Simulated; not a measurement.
**EuMg2Sb2: which magnetic order is lowest**

Wanted: the moments of EuMg2Sb2 and the energy of each order that was tried.

Main program and level: unnamed code; PBEsol with U = 6 eV on Eu f; plane-wave spin-polarised DFT, collinear, default PAW files, self-consistent single point.

The experiments to compare with:

“A-type antiferromagnetic order in semiconducting EuMg2Sb2 single crystals” (2022, arxiv:2204.05261) reports for EuMg2Sb2, trigonal CaAl2Si2-type, by isothermal magnetization up to 5.5 T (flux-grown single crystal, 1.8 K): moment (saturation moment per Eu, both field directions) 7 ± 0.5 μB [field-induced saturation moment above the critical fields, not the zero-field ordered …].

Report form: the programs' logs are mostly left out.

### 1. The structure

Symmetry: P-3m1, No. 164, trigonal system. The conventional cell has a = 4.695 Å, b = 4.695 Å, c = 7.724 Å, α = 90.00°, β = 90.00°, γ = 120.00°. Nearest to Eu lie 6 Sb at 3.34 Å. Nearest to Mg lie 4 Sb at 2.86 to 2.92 Å. Sb has 4 Mg at 2.86 to 2.92 Å and 3 Eu at 3.34 Å nearest. Farther neighbours are not listed.

Structure file:

```cif
data_structure
_symmetry_space_group_name_H-M 'P-3m1'
_symmetry_Int_Tables_number 164
_cell_length_a 4.6950
_cell_length_b 4.6950
_cell_length_c 7.7240
_cell_angle_alpha 90.000
_cell_angle_beta 90.000
_cell_angle_gamma 120.000
_cell_volume 147.45
loop_
_atom_site_label
_atom_site_type_symbol
_atom_site_symmetry_multiplicity
_atom_site_Wyckoff_symbol
_atom_site_fract_x
_atom_site_fract_y
_atom_site_fract_z
_atom_site_occupancy
Eu1 Eu 1 a 0.00000 0.00000 0.00000 1
Mg1 Mg 2 d 0.33333 0.66667 0.63080 1
Sb1 Sb 2 d 0.66667 0.33333 0.74710 1
```

### 2. Order 1, typed as ferro +

The first start has every moment pointing the same way.

input.yaml

```yaml
crystal:
  lattice:
    - [4.695, 0.0, 0.0]
    - [-2.3475, 4.0659892708, 0.0]
    - [0.0, 0.0, 7.724]
  atoms:
    - { symbol: Eu, position: [0.0, 0.0, 0.0], spin: 7.0 }
    - { symbol: Mg, position: [0.3333333333, 0.6666666667, 0.6308] }
    - { symbol: Mg, position: [0.6666666667, 0.3333333333, 0.3692] }
    - { symbol: Sb, position: [0.6666666667, 0.3333333333, 0.7471] }
    - { symbol: Sb, position: [0.3333333333, 0.6666666667, 0.2529] }
magnetization:
  spin_polarized: true
kpoints:
  mp_grid: { grid: [8, 8, 6] }
hamiltonian:
  xc: pbesol
  hubbard: { sites: [{ species: Eu, l: f, u_eff: 6.0 }] }
scf:
  occupations: { method: fermi_dirac, width: 0.15 }
  lower_state_search: "off"
checkpoint:
  write: ground.run
  compress: false
  write_wavefunctions: false
  write_every: 100000
output:
  write_density: true
  write_potential: true
  elf: true
  volumetric_format: npy
```

Launch:

```sh
$ dft run input.yaml --threads 4 --pin off --max-ram 8192MiB --backend cpu --events-out ev --progress --plain --runs-dir out
```

The job ended after 24 s (4 threads of Arm Neoverse V2, shared host; peak memory 0.9 GiB).

Site moment by atom:

```csv
atom,site moment (μB)
Eu1,6.94
Mg2,-0.01
Mg3,-0.01
Sb4,-0.02
Sb5,-0.02
```

The run ends ferromagnetic, with moments up to 6.94 μB.

Spin density in the ac plane at fractional y = 0.333, with atoms of Mg and Sb within 0.2 Å of it.

Values in units of 1e-2 e/Å³, 23 rows by 14 columns, each cell a mean:
```
 1.0  1.3  1.6  1.4  1.0  0.7  0.4  0.2  0.1  0.0  0.0  0.2  0.3  0.6
 0.8  1.0  1.1  1.1  0.8  0.5  0.3  0.0 -0.2 -0.3 -0.2  0.0  0.2  0.5
 0.5  0.7  0.8  0.7  0.6  0.4  0.1 -0.2 -0.5 -0.6 -0.6 -0.3  0.0  0.3
 0.3  0.4  0.5  0.4  0.3  0.2 -0.1 -0.4 -0.5 -0.5 -0.5 -0.5 -0.2  0.1
 0.1  0.2  0.3  0.3  0.2  0.0 -0.3 -0.4 -0.2 -0.1 -0.1 -0.3 -0.3 -0.1
 0.0  0.1  0.1  0.1  0.0 -0.1 -0.3 -0.2 -0.1 -0.1 -0.1 -0.2 -0.3 -0.2
-0.1  0.0  0.0  0.0 -0.1 -0.2 -0.3 -0.2 -0.1 -0.1 -0.1 -0.2 -0.3 -0.2
-0.1  0.0  0.0  0.0 -0.1 -0.2 -0.3 -0.2 -0.1  0.0 -0.1 -0.2 -0.3 -0.2
-0.1 -0.1  0.0  0.0 -0.1 -0.2 -0.2 -0.2 -0.2 -0.1 -0.1 -0.2 -0.2 -0.2
-0.1  0.0  0.0  0.0 -0.1 -0.1 -0.1 -0.2 -0.2 -0.1 -0.2 -0.2 -0.1 -0.1
-0.1  0.0  0.0  0.0 -0.1 -0.1 -0.1 -0.1 -0.1 -0.1 -0.1 -0.1 -0.1 -0.1
-0.1  0.0  0.0  0.0 -0.1 -0.1 -0.1 -0.1 -0.1 -0.1 -0.1 -0.1 -0.1 -0.1
-0.1 -0.1 -0.1 -0.1 -0.1 -0.1 -0.1 -0.1  0.0  0.0  0.0  0.0 -0.1 -0.1
-0.1 -0.1 -0.1 -0.1 -0.1 -0.1 -0.1 -0.1  0.0 -0.1  0.0 -0.1 -0.1 -0.1
-0.1 -0.1 -0.1 -0.1 -0.1 -0.1 -0.1 -0.1 -0.1 -0.1 -0.1 -0.1 -0.1 -0.1
-0.1 -0.1 -0.1 -0.1 -0.1 -0.1 -0.1 -0.1 -0.1 -0.1 -0.1 -0.1 -0.1 -0.2
-0.1  0.0  0.0  0.0 -0.1 -0.1 -0.1 -0.1  0.0  0.0  0.0 -0.1 -0.1 -0.1
 0.1  0.1  0.1  0.1  0.1  0.0  0.0  0.0  0.0  0.0  0.0  0.0  0.0  0.0
 0.2  0.3  0.4  0.3  0.2  0.2  0.1  0.1  0.1  0.1  0.1  0.1  0.1  0.1
 0.4  0.6  0.7  0.6  0.5  0.3  0.2  0.2  0.1  0.1  0.1  0.2  0.2  0.3
 0.7  0.9  1.1  1.0  0.7  0.5  0.3  0.2  0.2  0.2  0.2  0.2  0.3  0.4
 0.9  1.3  1.5  1.4  1.0  0.6  0.4  0.3  0.2  0.2  0.2  0.3  0.4  0.6
 1.0  1.5  1.8  1.6  1.1  0.7  0.4  0.3  0.2  0.1  0.2  0.2  0.4  0.6
```
Columns run along a (4.7 Å), rows up along c (7.7 Å). Atoms in or near the plane, at fractional coordinates: Mg at (0.67, 0.37), Sb at (0.67, 0.75).

Valence density in the ac plane at fractional y = 0.333, with atoms of Mg and Sb within 0.2 Å of it. It is the smooth field of the valence electrons, not physical close to the nuclei.

Ten steps, logarithmic in the rise over the least value, from '0' (0 e/Å³) to '9' (24 e/Å³), each cell a mean:
```
00000000000000
00000000111000
00000011222110
00000012454311
00000124687421
00000124898521
00000124787421
00000112454311
00000011222110
00000001111100
00000000010000
00000000011000
00000000354100
00000002798300
00000003898400
00100001576200
01111000121000
01110000000000
01110000000000
00000000000000
00000000000000
00000000000000
00000000000000
```
Columns run along a (4.7 Å), rows up along c (7.7 Å). Atoms in or near the plane, at fractional coordinates: Mg at (0.67, 0.37), Sb at (0.67, 0.75).

ELF in the ac plane at fractional y = 0.333, with atoms of Mg and Sb within 0.2 Å of it. It is the smooth field of the valence electrons, not physical close to the nuclei.

Ten even steps from '0' (0.00) to '9' (0.67), each cell a mean:
```
01110126888631
10001269999973
21002698767897
62125986433589
84237974100369
95348963000259
95348974100369
84237985323579
63126898666799
42124689999997
32123468777875
33333332111233
45554310343113
77777512545314
88888713535416
99899831555228
99999961121159
99999973101369
88888864212357
55555542111234
12222111111111
01111001111110
01110012343210
```
Columns run along a (4.7 Å), rows up along c (7.7 Å). Atoms in or near the plane, at fractional coordinates: Mg at (0.67, 0.37), Sb at (0.67, 0.75).

### 3. Order 2, typed as antiferro q=(0,1/2,0) +−

Wavevectors q are in fractions of the reciprocal vectors of the first cell as typed.

Opposed moments come next; the k mesh has the same density, so that energies compare.

The cell is doubled to 10 atoms to hold this order.

input.yaml, the sections that differ from step 2:

```yaml
crystal:
  lattice:
    - [4.695, 0.0, 0.0]
    - [-4.695, 8.1319785416, 0.0]
    - [0.0, 0.0, 7.724]
  atoms:
    - { symbol: Eu, position: [0.0, 0.0, 0.0], spin: 7.0 }
    - { symbol: Eu, position: [0.0, 0.5, 0.0], spin: -7.0 }
    - { symbol: Mg, position: [0.3333333333, 0.3333333334, 0.6308] }
    - { symbol: Mg, position: [0.3333333333, 0.8333333333, 0.6308] }
    - { symbol: Mg, position: [0.6666666667, 0.1666666666, 0.3692] }
    - { symbol: Mg, position: [0.6666666667, 0.6666666666, 0.3692] }
    - { symbol: Sb, position: [0.6666666667, 0.1666666666, 0.7471] }
    - { symbol: Sb, position: [0.6666666667, 0.6666666666, 0.7471] }
    - { symbol: Sb, position: [0.3333333333, 0.3333333334, 0.2529] }
    - { symbol: Sb, position: [0.3333333333, 0.8333333333, 0.2529] }
kpoints:
  mp_grid: { grid: [8, 4, 6] }
# magnetization, hamiltonian, scf, checkpoint: as in step 2
# output: removed
```

It took 1.9 min on 4 threads; peak memory 3 GiB; 7.7 min of CPU time.

Site moment by atom:

```csv
atom,site moment (μB)
Eu1,6.94
Eu2,-6.94
Mg3,0.00
Mg4,0.00
Mg5,0.00
Mg6,0.00
Sb7,0.00
Sb8,0.00
Sb9,0.00
Sb10,0.00
```

The run ends antiferromagnetic, with moments up to 6.94 μB, 0.0999 meV an atom above the first run in free energy.

### 4. Ranking

Lowest of the starts tried; no proof of the ground state. Ranking, by row:

```csv
typed order,final state,order kept,energy over the lowest (meV an atom),energy (meV a magnetic atom),largest moment (μB),net moment (μB a cell),atoms
ferro +,ferromagnetic,yes,0,0,6.939,7.002,5
"antiferro q=(0,1/2,0) +-",antiferromagnetic,yes,0.1,0.5,6.942,0,10
```

### 5. What came out

```yaml
lowest_state_found: ferromagnetic (typed ferro +)
largest_site_moment_in_that_state: 6.94 μB
net_moment_a_cell_in_that_state: 7 μB
next_state: antiferromagnetic, 0.500 meV a magnetic atom higher
```

Of the runs that finished, the ferromagnetic state from the start «ferro +» lies lowest, with moments up to 6.94 μB, 0.50 meV a magnetic atom below the next, an antiferromagnetic state. The two lowest states lie so close that the mesh, the functional or spin–orbit coupling could swap them. The moments on Eu change by no more than 1 % between the orders, so they keep their size. These are free energies at a smearing of 0.15 eV; extrapolated to zero width the step to the next state is 0.0928 meV a magnetic atom.

Caveats: Only 2 distinct collinear end states were compared; further patterns, canted and longer-period orders are not in the ranking. Computed site moments are spin alone, and a bulk measurement is set against the net moment of the parallel state; measured ones hold the orbital part as well. The cell is a database entry; whether it is the phase that this substance takes at low temperature was not checked, so the results belong to this structure alone. The program's own search for lower states was off in the run that this rests on. The 4f shell is half filled, so it carries no orbital moment to first order.

Comparison with the measured values:

| quantity | measured | PBEsol with U = 6 eV on Eu f |
| --- | --- | --- |
| moment (net of the parallel state, a Eu) (μB) | 7 | 7.00 (+0.0 %) |

Measured values from arxiv:2204.05261 (2022).

How well it matches: The moment matches within 0.05 %. No cell relaxation is part of this session.

[Logs and program files are shortened in this print: banners, set-up blocks, solver, clock and traceback lines can be left out without a mark of their own.]

[Logs are printed without paths, hosts, clocks, repeated set-up lines and the standing remarks that a program may print on its own settings, such as how far it seeks lower states.]

[Hosts, paths, dates, database ids (printed as entryN), source tags and the programs' standing remarks are cut or masked in the printed files.]

[Where a cell is said to come from a database of computed structures, the database is the Materials Project.]
